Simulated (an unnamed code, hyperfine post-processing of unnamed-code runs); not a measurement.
# Cu2P2O7: paramagnetic NMR shifts, part 2 of 2

Wanted: contact shifts and dipolar anisotropies of 31P and 17O in paramagnetic Cu2P2O7 at 340 K.

DFT, PBEsol+U, plane-wave PAW, default files, collinear spin, scalar-relativistic.

So far. Step 2 (All moments parallel): Spin density in the ac plane of the conventional cell at fractional y = 0.000, with atoms of P and O within 0.2 Å of it.

### Step 3. One ion reversed at a time

Above the ordering point the moments are not free: their couplings set the Weiss constant, which scales every shift. Reversing one ion measures these couplings, and shows at once how much of each shift that ion sends.

Contents of input.yaml:

```yaml
crystal:
  lattice:
    - [3.4135, -4.059, 0.0]
    - [3.4135, 4.059, 0.0]
    - [-1.4784675265, 0.0, 4.3305784571]
  atoms:
    - { symbol: Cu, position: [0.3122262499, 0.6877737501, 0.5], spin: -0.7 }
    - { symbol: Cu, position: [0.6877737501, 0.3122262499, 0.5], spin: 0.7 }
    - { symbol: P, position: [0.7966446107, 0.7966446107, 0.093115527] }
    - { symbol: P, position: [0.2033553893, 0.2033553893, 0.906884473] }
    - { symbol: O, position: [0.6172709753, 0.6172709753, 0.7812100469] }
    - { symbol: O, position: [0.3827290247, 0.3827290247, 0.2187899531] }
    - { symbol: O, position: [0.3634080309, 0.0508361144, 0.7258739211] }
    - { symbol: O, position: [0.9491638856, 0.6365919691, 0.2741260789] }
    - { symbol: O, position: [0.6365919691, 0.9491638856, 0.2741260789] }
    - { symbol: O, position: [0.0508361144, 0.3634080309, 0.7258739211] }
    - { symbol: O, position: [0.0, 0.0, 0.0] }
magnetization:
  spin_polarized: true
kpoints:
  mp_grid: { grid: [4, 4, 5] }
scf:
  lower_state_search: "off"
  occupations: { method: fermi_dirac, width: 0.02 }
hamiltonian:
  xc: pbesol
  hubbard: [{ species: Cu, l: d, u_eff: 6 }]
output:
  efg:
    contact_densities: true
    quadrupole_moments_barn: { Cu: -0.22, O: -0.02558 }
  forces: false
```

Run with:

```console
dft run input.yaml --threads 4 --pin off --max-ram 8192MiB --backend cpu --events-out ev --progress --plain --runs-dir out
```

What it wrote:

```text
[a pick of lines, long numbers rounded; other set-up, energy and force rows are left out]
[...]
atom   1  Cu V_zz =   -18.787298   η = 0.0178   by run symmetry: allowed   C_q = +99.9405 MHz
[...]
atom   2  Cu V_zz =   -18.787833   η = 0.0178   by run symmetry: allowed   C_q = +99.9433 MHz
[...]
atom   3  P  V_zz =    +6.055458   η = 0.2721   by run symmetry: allowed
[...]
atom   4  P  V_zz =    +6.055458   η = 0.2721   by run symmetry: allowed
[...]
atom   5  O  V_zz =    +9.149764   η = 0.9666   by run symmetry: allowed   C_q = -5.6593 MHz
[...]
atom   6  O  V_zz =    +9.149764   η = 0.9666   by run symmetry: allowed   C_q = -5.6593 MHz
[...]
atom   7  O  V_zz =    +9.782832   η = 0.6706   by run symmetry: allowed   C_q = -6.0509 MHz
[...]
atom   8  O  V_zz =    +9.782832   η = 0.6706   by run symmetry: allowed   C_q = -6.0509 MHz
[...]
atom   9  O  V_zz =    +9.782857   η = 0.6706   by run symmetry: allowed   C_q = -6.0509 MHz
[...]
atom  10  O  V_zz =    +9.782857   η = 0.6706   by run symmetry: allowed   C_q = -6.0509 MHz
[...]
atom  11  O  V_zz =   +15.433920   η = 0.0255   by run symmetry: allowed   C_q = -9.5462 MHz
[...]
Occupation matrices written to <dir>
```

The job ended after 45 s (4 threads of Intel Xeon at 2.80GHz (Skylake/Cascade Lake), shared host; peak memory 0.7 GiB; 2.5 min of CPU time).

The parallel state has -18581.7600 eV at zero smearing. Each flip reverses one ion with all its periodic images. It gives an energy and, by half the change of the contact field, the share of that set of ions in each shift at 340 K (ppm; atoms of one site can get unlike shares):

```
atom reversed  energy (eV)  change (meV)     P  O(1)         O(2)  O(3)
          Cu1  -18581.7796         -19.6  1010  7020  -104 / 7330  -278
```

In mean-field theory Θ = ΔE (S + 1) / (6 S k_B): Θ = -114 K. Couplings between an ion and its own images are missing, but in this cell they lie beyond the nearest magnetic neighbours. Θ = 0 is used for the shifts.

### Step 4. The ladder of functionals

Spin transfer to the ligands hangs on how far the functional delocalises the open shell, so other levels show how much the fields depend on it.

Contact fields (T) with all moments parallel; times on 4 threads of Intel Xeon at 2.80GHz (Skylake/Cascade Lake), shared host. Each level takes the cutoff that its files ask for.

```csv
level,moment (μB),time,P,O(1),O(2),O(3)
PBEsol +U Cu 6 eV,2.00,37 s,1.02,7.11,3.66,-0.282
PBEsol (gap closed),1.90,21 s,0.591,7.02,3.43,-0.346
r2SCAN,2.00,63 s,0.756,8.26,4.16,-0.456
```

### Step 5. From fields to shifts

The shift is δ = B · g μB (S + 1) / (3 k_B (T − Θ)) with g = 2; at 340 K and Θ = 0 K one tesla gives 1976 ppm. The anisotropy is a sum over point dipoles on the Cu ions, scaled alike; on atoms bound to Cu, spin in their own p shell adds an anisotropy that this leaves out.

```
site  nucleus  δ_iso (ppm)  with the calculated Θ  reduced anisotropy (ppm)  asymmetry
   P      31P         2010                   1510                       -86       0.49
O(1)      17O        14000                  10500                      -433       0.51
O(2)      17O         7230                   5420                       445       0.49
O(3)      17O         -556                   -417                       -67       0.04
```

The reduced anisotropy is δ_zz − δ_iso, with zz the principal value farthest from δ_iso. The Weiss constant adds its own doubt: exchange couplings from semilocal functionals with a U can miss even their sign, and a Θ lower by 100 K would lower every shift by 23 %.

### Step 6. A run that failed

One trial run was spoilt on purpose (too few bands).

Edit input.yaml of step 3 so:

```diff
@@ -6,4 +6,4 @@
   atoms:
-    - { symbol: Cu, position: [0.3122262499, 0.6877737501, 0.5], spin: -0.7 }
-    - { symbol: Cu, position: [0.6877737501, 0.3122262499, 0.5], spin: 0.7 }
+    - { symbol: Cu, position: [0.3122262499, 0.6877737501, 0.5], spin: 1.0 }
+    - { symbol: Cu, position: [0.6877737501, 0.3122262499, 0.5], spin: 1.0 }
     - { symbol: P, position: [0.7966446107, 0.7966446107, 0.093115527] }
@@ -23,3 +23,5 @@
   lower_state_search: "off"
-  occupations: { method: fermi_dirac, width: 0.02 }
+  occupations: { method: fermi_dirac, width: 0.3 }
+  n_extra_bands: 0
+  max_iter: 60
 hamiltonian:
@@ -31,2 +33,2 @@
     quadrupole_moments_barn: { Cu: -0.22, O: -0.02558 }
-  forces: false
+  forces: true
```

What it wrote:

```text
Error: inconsistent input (scf.n_extra_bands): n_bands = 45 cannot host the net starting moment |Σ_I m_I| = 2.0000 μB: with N_el = 90 the majority spin channel must hold (N_el + |M|)/2 = 46.0000 electrons at no more than one per band — at least 46 bands (45 bands cap the reachable moment at 2·n_bands − N_el = 0.0000 μB); raise scf.n_extra_bands until at least 46 bands are solved (omitted, it auto-derives to 60)
```

It took 0.39 s on 4 threads; peak memory 0.11 GiB.

The program refused it. It gives no fields.

### Step 7. Summary of results

- spin of Cu: 0.50
- Weiss constant, mean field (rough, not used): -114 K
- 31P contact shift at 340 K, Θ = 0 K: 2010 ppm
- 17O contact shift at 340 K, Θ = 0 K: 14000, 7230, -556 ppm

What this shows: At 340 K the Cu moments shift 31P on P by 2010 ppm, 17O on O(1) by 14000 ppm, 17O on O(2) by 7230 ppm and 17O on O(3) by -556 ppm, scaled with a pure Curie law. No measured Weiss constant is at hand, and the one from single flips is too rough to scale with, so the shifts are given for a pure Curie law; each 30 K of Θ would move them by about 9 %. The calculated Θ of -114 K would multiply them by 0.75. Over the levels shown that keep the moment and carry no mark, the field at P runs from 0.756 T (r2SCAN) to 1.02 T (PBEsol +U Cu 6 eV). 1 further run of this session (trial settings, or flips that did not finish) is not shown. All this holds only well above the ordering temperature and the strongest exchange, neither of which is computed. The orbital (chemical) shift and the pseudocontact shift from g anisotropy are not included. g = 2 is used; Cu²⁺ has g near 2.2, which would raise the shifts by about a tenth. For anions bound to the magnetic ion the point-dipole anisotropy lacks the spin in their own p orbitals, and their lines are broad and relax fast. The dipole sum is for a spherical crystallite; bulk susceptibility, which broadens real lines, and quadrupolar couplings are left out.

[Logs are printed without paths, hosts, clocks, repeated set-up lines and the standing remarks that a program may print on its own settings, such as how far it seeks lower states.]

[Hosts, paths, dates, database ids (printed as entryN), source tags and the programs' standing remarks are cut or masked in the printed files.]
